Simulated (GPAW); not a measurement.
**Cost against accuracy in the optics of LiF (Griceite)**

Aim: to see which settings the spectrum of LiF (Griceite) depends on, and what each costs.

Main program and level: GPAW 26.7.0; DFT, PBE, plane-wave PAW (GPAW data sets), scalar-relativistic, RPA, optical limit.

## 1. Set-up

The structure is cubic, space group Fm-3m (No. 225). Conventional cell: a = 4.028 Å, b = 4.028 Å, c = 4.028 Å, α = 90.00°, β = 90.00°, γ = 90.00°. Nearest to F lie 6 Li at 2.01 Å. Nearest to Li lie 6 F at 2.01 Å. Farther neighbours and most contacts between anions are not listed.

As a file:

```xyz
2
Lattice="0.0000 2.0140 2.0140 2.0140 0.0000 2.0140 2.0140 2.0140 0.0000" Properties=species:S:1:pos:R:3 pbc="T T T"
F     2.0140    2.0140    2.0140
Li    0.0000    0.0000    0.0000
```

## 2. Dielectric function, RPA

Transitions between filled and empty bands, summed over the zone, give the optical response, so mesh, band count and broadening shape it.

The induced potential is part of this response.

Input file df.py:

```python
from gpaw.response.df import DielectricFunction

df = DielectricFunction('full.gpw', frequencies={'type': 'nonlinear', 'domega0': 0.03, 'omega2': 8},
                        ecut=50,
                        eta=0.15,
                        nbands=15,
                        txt='df.txt')
for direction in ['x']:
    df.get_dielectric_function(xc='RPA', direction=direction, filename=f'df_{direction}.csv')
```

The run is started by

```bash
$ OMP_NUM_THREADS=1 python df.py
```

Numbers of over 12 decimals in the logs are rounded to 6 here.

Output:

```text
Using integrator: PointIntegrator
NonLinearFrequencyDescriptor(from 0.000 to 66.562 eV, 500 points)
Nonperiodic BCs:  [False False False]
Using integrator: PointIntegrator
NonLinearFrequencyDescriptor(from 0.000 to 66.562 eV, 500 points)
Nonperiodic BCs:  [False False False]

Calculating chi0 body with:
    Ground state adapter containing:
    Number of spins: 1
    Number of kpoints: 3375
    Number of irreducible kpoints: 120
    Number of completely occupied states: 4
    Number of partially occupied states: 4

    Linear response parametrization:
    q_c: [0.0, 0.0, 0.0]
[...]
Calculating chi0 optical extensions with:
    Ground state adapter containing:
    Number of spins: 1
    Number of kpoints: 3375
    Number of irreducible kpoints: 120
    Number of completely occupied states: 4
    Number of partially occupied states: 4

    Linear response parametrization:
    Number of frequency points: 500
    Planewave cutoff: 50.0
    Number of bands: 15
    Number of planewaves: 15
    Broadening (eta): 0.15
Integrating chi0 head and wings.

Symmetries of q_c:
    Direct symmetries (Uq -> q): 48
    Indirect symmetries (TUq -> q): 0
In total 48 allowed symmetries.

120 groups of equivalent kpoints. 96.444444% reduction.

Integral kind: spectral function wings
```

Elapsed: 3.5 s, on 1 thread of Intel Xeon Platinum 8375C at 2.90GHz (Ice Lake), shared host; peak memory 0.18 GiB.

This step gave:

| Item | Value |
| --- | --- |
| electronic dielectric constant ε∞, mean over x, y and z (by symmetry where fewer were run) | 1.928 |
| main peak of Im epsilon, first axis | 11.26 eV |

Values under the direct gap are tails of Lorentzian lines. Table of Im ε, E ∥ x by photon energy; read off at these points:

photon energy (eV), Im ε, E ∥ x and a bar:
```
     0.00       0.00 
     0.50       0.00 
     1.00       0.00 
     1.50       0.00 
     2.00       0.00 
     2.50       0.00 
     3.00       0.00 
     3.50       0.01 
     4.00       0.01 
     4.50       0.01 
     5.00       0.01 
     5.50       0.01 
     6.00       0.01 
     6.50       0.02 
     7.00       0.02 
     7.50       0.03 
     8.00       0.04 
     8.50       0.06 #
     9.00       0.17 ##
     9.50       0.54 #######
    10.00       0.91 ###########
    10.50       1.29 ################
    11.00       2.16 ###########################
    11.25       2.37 ##############################
    11.50       2.26 #############################
    12.00       1.95 #########################
    12.50       1.47 ###################
    13.00       1.30 ################
    13.50       1.07 #############
```

The Im ε, E ∥ x has its highest peak at 11.3 eV. 

## 3. Scissors of 0.4 eV

A scissors shift moves all empty bands up rigidly, as a cheap stand-in for the quasiparticle correction.

df.py, as its differences from that of step 2:

```diff
@@ -6,2 +6,3 @@
                         nbands=15,
+                        eshift=0.4,
                         txt='df.txt')
```

The run is started by

```bash
$ OMP_NUM_THREADS=1 python df.py
```

Output:

```text
Using integrator: PointIntegrator
NonLinearFrequencyDescriptor(from 0.000 to 66.562 eV, 500 points)
Nonperiodic BCs:  [False False False]
Using integrator: PointIntegrator
NonLinearFrequencyDescriptor(from 0.000 to 66.562 eV, 500 points)
Nonperiodic BCs:  [False False False]

Calculating chi0 body with:
    Ground state adapter containing:
    Number of spins: 1
    Number of kpoints: 3375
    Number of irreducible kpoints: 120
    Number of completely occupied states: 4
    Number of partially occupied states: 4

    Linear response parametrization:
    q_c: [0.0, 0.0, 0.0]
[...]
Calculating chi0 optical extensions with:
    Ground state adapter containing:
    Number of spins: 1
    Number of kpoints: 3375
    Number of irreducible kpoints: 120
    Number of completely occupied states: 4
    Number of partially occupied states: 4

    Linear response parametrization:
    Number of frequency points: 500
    Planewave cutoff: 50.0
    Number of bands: 15
    Number of planewaves: 15
    Broadening (eta): 0.15
Integrating chi0 head and wings.

Symmetries of q_c:
    Direct symmetries (Uq -> q): 48
    Indirect symmetries (TUq -> q): 0
In total 48 allowed symmetries.

120 groups of equivalent kpoints. 96.444444% reduction.

Integral kind: spectral function wings
```

Elapsed: 3.4 s, on 1 thread; peak memory 0.17 GiB.

Read-outs, printed or worked out from the files:

- electronic dielectric constant ε∞, mean over x, y and z (by symmetry where fewer were run): 1.905
- main peak of Im epsilon, first axis: 11.66 eV

The runs together. Im ε against photon energy; read off at these points:

```csv
photon energy (eV),base run,scissors of 0.4 eV
0.00,0,0
0.50,6.4e-4,5.8e-4
1.00,0.00129,0.00117
1.50,0.00196,0.00179
2.00,0.00268,0.00243
2.50,0.00345,0.00313
3.00,0.00430,0.00389
3.50,0.00525,0.00473
4.00,0.00635,0.00569
4.50,0.00763,0.00680
5.00,0.00916,0.00811
5.50,0.0111,0.00969
6.00,0.0135,0.0117
6.50,0.0167,0.0142
7.00,0.0211,0.0176
7.50,0.0277,0.0224
8.00,0.0389,0.0296
8.50,0.0624,0.0422
9.00,0.169,0.0712
9.50,0.540,0.237
10.00,0.907,0.622
10.50,1.29,0.940
11.00,2.16,1.35
11.25,2.37,1.73
11.50,2.26,2.21
11.63,2.16,2.36
12.00,1.95,2.20
12.50,1.47,1.86
13.00,1.30,1.48
13.50,1.07,1.31
```

ε∞ goes from 1.93 to 1.91 and the main peak goes from 11.3 to 11.7 eV, at about the same cost.

## 4. Scissors of 0.8 eV

df.py, as its differences from that of step 3:

```diff
@@ -6,3 +6,3 @@
                         nbands=15,
-                        eshift=0.4,
+                        eshift=0.8,
                         txt='df.txt')
```

The run is started by

```bash
$ OMP_NUM_THREADS=1 python df.py
```

Output:

```text
Using integrator: PointIntegrator
NonLinearFrequencyDescriptor(from 0.000 to 66.562 eV, 500 points)
Nonperiodic BCs:  [False False False]
Using integrator: PointIntegrator
NonLinearFrequencyDescriptor(from 0.000 to 66.562 eV, 500 points)
Nonperiodic BCs:  [False False False]

Calculating chi0 body with:
    Ground state adapter containing:
    Number of spins: 1
    Number of kpoints: 3375
    Number of irreducible kpoints: 120
    Number of completely occupied states: 4
    Number of partially occupied states: 4

    Linear response parametrization:
    q_c: [0.0, 0.0, 0.0]
[...]
Calculating chi0 optical extensions with:
    Ground state adapter containing:
    Number of spins: 1
    Number of kpoints: 3375
    Number of irreducible kpoints: 120
    Number of completely occupied states: 4
    Number of partially occupied states: 4

    Linear response parametrization:
    Number of frequency points: 500
    Planewave cutoff: 50.0
    Number of bands: 15
    Number of planewaves: 15
    Broadening (eta): 0.15
Integrating chi0 head and wings.

Symmetries of q_c:
    Direct symmetries (Uq -> q): 48
    Indirect symmetries (TUq -> q): 0
In total 48 allowed symmetries.

120 groups of equivalent kpoints. 96.444444% reduction.

Integral kind: spectral function wings
```

Run time: 3.4 s. Hardware: 1 thread; peak memory 0.18 GiB.

Read-outs, printed or worked out from the files:

| Property | Result |
| --- | --- |
| electronic dielectric constant ε∞, mean over x, y and z (by symmetry where fewer were run) | 1.884 |
| main peak of Im epsilon, first axis | 12.06 eV |

The runs together. Table of Im ε by photon energy; read off at these points:

```csv
photon energy (eV),base run,scissors of 0.8 eV
0.00,0,0
0.50,6.4e-4,5.3e-4
1.00,0.00129,0.00107
1.50,0.00196,0.00163
2.00,0.00268,0.00222
2.50,0.00345,0.00285
3.00,0.00430,0.00353
3.50,0.00525,0.00428
4.00,0.00635,0.00513
4.50,0.00763,0.00610
5.00,0.00916,0.00723
5.50,0.0111,0.00857
6.00,0.0135,0.0102
6.50,0.0167,0.0123
7.00,0.0211,0.0149
7.50,0.0277,0.0185
8.00,0.0389,0.0237
8.50,0.0624,0.0317
9.00,0.169,0.0461
9.50,0.540,0.0829
10.00,0.907,0.326
10.50,1.29,0.652
11.00,2.16,0.929
11.25,2.37,1.24
11.50,2.26,1.42
12.00,1.95,2.32
12.50,1.47,2.06
13.00,1.30,1.87
13.50,1.07,1.56
```

ε∞ goes from 1.93 to 1.88 and the main peak goes from 11.3 to 12.1 eV, at about the same cost.

## 5. Scissors of 1.2 eV

df.py, as its differences from that of step 4:

```diff
@@ -6,3 +6,3 @@
                         nbands=15,
-                        eshift=0.8,
+                        eshift=1.2,
                         txt='df.txt')
```

The run is started by

```bash
$ OMP_NUM_THREADS=1 python df.py
```

Output:

```text
Using integrator: PointIntegrator
NonLinearFrequencyDescriptor(from 0.000 to 66.562 eV, 500 points)
Nonperiodic BCs:  [False False False]
Using integrator: PointIntegrator
NonLinearFrequencyDescriptor(from 0.000 to 66.562 eV, 500 points)
Nonperiodic BCs:  [False False False]

Calculating chi0 body with:
    Ground state adapter containing:
    Number of spins: 1
    Number of kpoints: 3375
    Number of irreducible kpoints: 120
    Number of completely occupied states: 4
    Number of partially occupied states: 4

    Linear response parametrization:
    q_c: [0.0, 0.0, 0.0]
[...]
Calculating chi0 optical extensions with:
    Ground state adapter containing:
    Number of spins: 1
    Number of kpoints: 3375
    Number of irreducible kpoints: 120
    Number of completely occupied states: 4
    Number of partially occupied states: 4

    Linear response parametrization:
    Number of frequency points: 500
    Planewave cutoff: 50.0
    Number of bands: 15
    Number of planewaves: 15
    Broadening (eta): 0.15
Integrating chi0 head and wings.

Symmetries of q_c:
    Direct symmetries (Uq -> q): 48
    Indirect symmetries (TUq -> q): 0
In total 48 allowed symmetries.

120 groups of equivalent kpoints. 96.444444% reduction.

Integral kind: spectral function wings
```

It took 3.5 s on 1 thread; peak memory 0.18 GiB.

Numbers from this step:

```
electronic dielectric constant ε∞, mean over x, y and z (by symmetry where fewer were run) : 1.863
main peak of Im epsilon, first axis                                                        : 12.46 eV
```

The runs together. Im ε against photon energy; read off at these points:

```csv
photon energy (eV),base run,scissors of 1.2 eV
0.00,0,0
0.50,6.4e-4,4.9e-4
1.00,0.00129,9.9e-4
1.50,0.00196,0.00150
2.00,0.00268,0.00203
2.50,0.00345,0.00260
3.00,0.00430,0.00322
3.50,0.00525,0.00390
4.00,0.00635,0.00465
4.50,0.00763,0.00550
5.00,0.00916,0.00648
5.50,0.0111,0.00764
6.00,0.0135,0.00903
6.50,0.0167,0.0107
7.00,0.0211,0.0129
7.50,0.0277,0.0157
8.00,0.0389,0.0195
8.50,0.0624,0.0251
9.00,0.169,0.0340
9.50,0.540,0.0507
10.00,0.907,0.0999
10.50,1.29,0.405
11.00,2.16,0.696
11.25,2.37,0.941
11.50,2.26,0.982
12.00,1.95,1.60
12.42,1.61,2.35
12.50,1.47,2.35
13.00,1.30,2.05
13.50,1.07,1.82
```

ε∞ goes from 1.93 to 1.86 and the main peak goes from 11.3 to 12.5 eV, at about the same cost.

## 6. Scissors of 1.6 eV

df.py, as its differences from that of step 5:

```diff
@@ -6,3 +6,3 @@
                         nbands=15,
-                        eshift=1.2,
+                        eshift=1.6,
                         txt='df.txt')
```

The run is started by

```bash
$ OMP_NUM_THREADS=1 python df.py
```

Output:

```text
Using integrator: PointIntegrator
NonLinearFrequencyDescriptor(from 0.000 to 66.562 eV, 500 points)
Nonperiodic BCs:  [False False False]
Using integrator: PointIntegrator
NonLinearFrequencyDescriptor(from 0.000 to 66.562 eV, 500 points)
Nonperiodic BCs:  [False False False]

Calculating chi0 body with:
    Ground state adapter containing:
    Number of spins: 1
    Number of kpoints: 3375
    Number of irreducible kpoints: 120
    Number of completely occupied states: 4
    Number of partially occupied states: 4

    Linear response parametrization:
    q_c: [0.0, 0.0, 0.0]
[...]
Calculating chi0 optical extensions with:
    Ground state adapter containing:
    Number of spins: 1
    Number of kpoints: 3375
    Number of irreducible kpoints: 120
    Number of completely occupied states: 4
    Number of partially occupied states: 4

    Linear response parametrization:
    Number of frequency points: 500
    Planewave cutoff: 50.0
    Number of bands: 15
    Number of planewaves: 15
    Broadening (eta): 0.15
Integrating chi0 head and wings.

Symmetries of q_c:
    Direct symmetries (Uq -> q): 48
    Indirect symmetries (TUq -> q): 0
In total 48 allowed symmetries.

120 groups of equivalent kpoints. 96.444444% reduction.

Integral kind: spectral function wings
```

Elapsed: 3.4 s, on 1 thread; peak memory 0.17 GiB.

Read-outs, printed or worked out from the files:

```
electronic dielectric constant ε∞, mean over x, y and z (by symmetry where fewer were run) : 1.844
main peak of Im epsilon, first axis                                                        : 12.86 eV
```

The Im ε has structure finer than the step of the table below, so its rows give means over 0.5 eV, whole bins alone (the curve runs from 0 to 14.0 eV). Peaks (eV: height): base run 11.25: 2.37; scissors of 1.6 eV 12.83: 2.36.

The runs together. Im ε against photon energy; means over each step:

```csv
photon energy (eV),base run,scissors of 1.6 eV
0.5,6.4e-4,4.5e-4
1.0,0.00129,9.1e-4
1.5,0.00196,0.00138
2.0,0.00268,0.00187
2.5,0.00345,0.00239
3.0,0.00430,0.00295
3.5,0.00526,0.00356
4.0,0.00635,0.00423
4.5,0.00764,0.00499
5.0,0.00918,0.00586
5.5,0.0111,0.00686
6.0,0.0135,0.00805
6.5,0.0167,0.00949
7.0,0.0212,0.0113
7.5,0.0279,0.0135
8.0,0.0393,0.0165
8.5,0.0646,0.0207
9.0,0.193,0.0268
9.5,0.537,0.0369
10.0,0.854,0.0576
10.5,1.24,0.144
11.0,2.04,0.472
11.5,2.23,0.798
12.0,1.96,1.14
12.5,1.60,1.86
13.0,1.38,2.27
13.5,1.10,2.00
```

ε∞ goes from 1.93 to 1.84 and the main peak goes from 11.3 to 12.9 eV, at about the same cost.

## 7. Scissors of 2 eV

The gap is opened by hand; the transitions move up and the static response falls.

df.py, as its differences from that of step 6:

```diff
@@ -6,3 +6,3 @@
                         nbands=15,
-                        eshift=1.6,
+                        eshift=2.0,
                         txt='df.txt')
```

The run is started by

```bash
$ OMP_NUM_THREADS=1 python df.py
```

Output:

```text
Using integrator: PointIntegrator
NonLinearFrequencyDescriptor(from 0.000 to 66.562 eV, 500 points)
Nonperiodic BCs:  [False False False]
Using integrator: PointIntegrator
NonLinearFrequencyDescriptor(from 0.000 to 66.562 eV, 500 points)
Nonperiodic BCs:  [False False False]

Calculating chi0 body with:
    Ground state adapter containing:
    Number of spins: 1
    Number of kpoints: 3375
    Number of irreducible kpoints: 120
    Number of completely occupied states: 4
    Number of partially occupied states: 4

    Linear response parametrization:
    q_c: [0.0, 0.0, 0.0]
[...]
Calculating chi0 optical extensions with:
    Ground state adapter containing:
    Number of spins: 1
    Number of kpoints: 3375
    Number of irreducible kpoints: 120
    Number of completely occupied states: 4
    Number of partially occupied states: 4

    Linear response parametrization:
    Number of frequency points: 500
    Planewave cutoff: 50.0
    Number of bands: 15
    Number of planewaves: 15
    Broadening (eta): 0.15
Integrating chi0 head and wings.

Symmetries of q_c:
    Direct symmetries (Uq -> q): 48
    Indirect symmetries (TUq -> q): 0
In total 48 allowed symmetries.

120 groups of equivalent kpoints. 96.444444% reduction.

Integral kind: spectral function wings
```

Wall time 3.4 s (1 thread); peak memory 0.18 GiB.

This step gave:

```
electronic dielectric constant ε∞, mean over x, y and z (by symmetry where fewer were run) : 1.826
main peak of Im epsilon, first axis                                                        : 13.27 eV
```

The runs together. Table of Im ε by photon energy; read off at these points:

```csv
photon energy (eV),base run,scissors of 2 eV
0.00,0,0
0.50,6.4e-4,4.2e-4
1.00,0.00129,8.4e-4
1.50,0.00196,0.00127
2.00,0.00268,0.00172
2.50,0.00345,0.00220
3.00,0.00430,0.00271
3.50,0.00525,0.00326
4.00,0.00635,0.00386
4.50,0.00763,0.00454
5.00,0.00916,0.00530
5.50,0.0111,0.00618
6.00,0.0135,0.00721
6.50,0.0167,0.00843
7.00,0.0211,0.00991
7.50,0.0277,0.0118
8.00,0.0389,0.0141
8.50,0.0624,0.0173
9.00,0.169,0.0217
9.50,0.540,0.0283
10.00,0.907,0.0394
10.50,1.29,0.0630
11.00,2.16,0.171
11.25,2.37,0.368
11.50,2.26,0.541
12.00,1.95,0.905
12.50,1.47,1.29
13.00,1.30,2.16
13.25,1.38,2.37
13.50,1.07,2.26
```

ε∞ goes from 1.93 to 1.83, at about the same cost.

## 8. Runs side by side

Times are for 1 thread of Intel Xeon Platinum 8375C at 2.90GHz (Ice Lake), shared host. The runs compared:

```csv
no.,run,"electronic dielectric constant ε∞, mean over x, y and z (by symmetry where fewer were run)",time,memory (GiB)
1,"dielectric function, RPA",1.928,3.5 s,0.18
2,scissors of 0.4 eV,1.905,3.4 s,0.17
3,scissors of 0.8 eV,1.884,3.4 s,0.18
4,scissors of 1.2 eV,1.863,3.5 s,0.18
5,scissors of 1.6 eV,1.844,3.4 s,0.17
6,scissors of 2 eV,1.826,3.4 s,0.18
```

## 9. Results

```yaml
electronic_dielectric_constant_eps_infinity_mean_over_x_y_and_z_by_symmetry_where_fewer_were_run_rpa: 1.93
main_peak_of_im_epsilon_first_axis: 11.3 eV
```

What this shows: ε∞ moves most in “scissors of 2 eV” (-5 %), “scissors of 1.6 eV” (-4 %) and “scissors of 1.2 eV” (-3 %). Local fields change the static value along x from 1.99 to 1.93 (-3 %). Across the runs of step 8 the electronic dielectric constant ε∞, mean over x, y and z (by symmetry where fewer were run) runs from 1.83 (scissors of 2 eV) to 1.93 (dielectric function, RPA). Excitons and phonon-assisted transitions are missing; PBE gaps are as a rule too small, which pulls the onset down and ε∞ up. The sum runs over mesh points, so small or evenly spaced maxima can still be ripples of the mesh. In this version of GPAW the matrix elements of the optical limit are incomplete, which can lower ε − 1 by up to a tenth where first-row anions or d states rule, and shift it by more in d metals.

[Machine, clock and banner lines and Python warnings are left out of the logs.]

[Logs are printed without paths, hosts, clocks, repeated set-up lines and the standing remarks that a program may print on its own settings, such as how far it seeks lower states.]

[Hosts, paths, dates, database ids (printed as entryN), source tags and the programs' standing remarks are cut or masked in the printed files.]
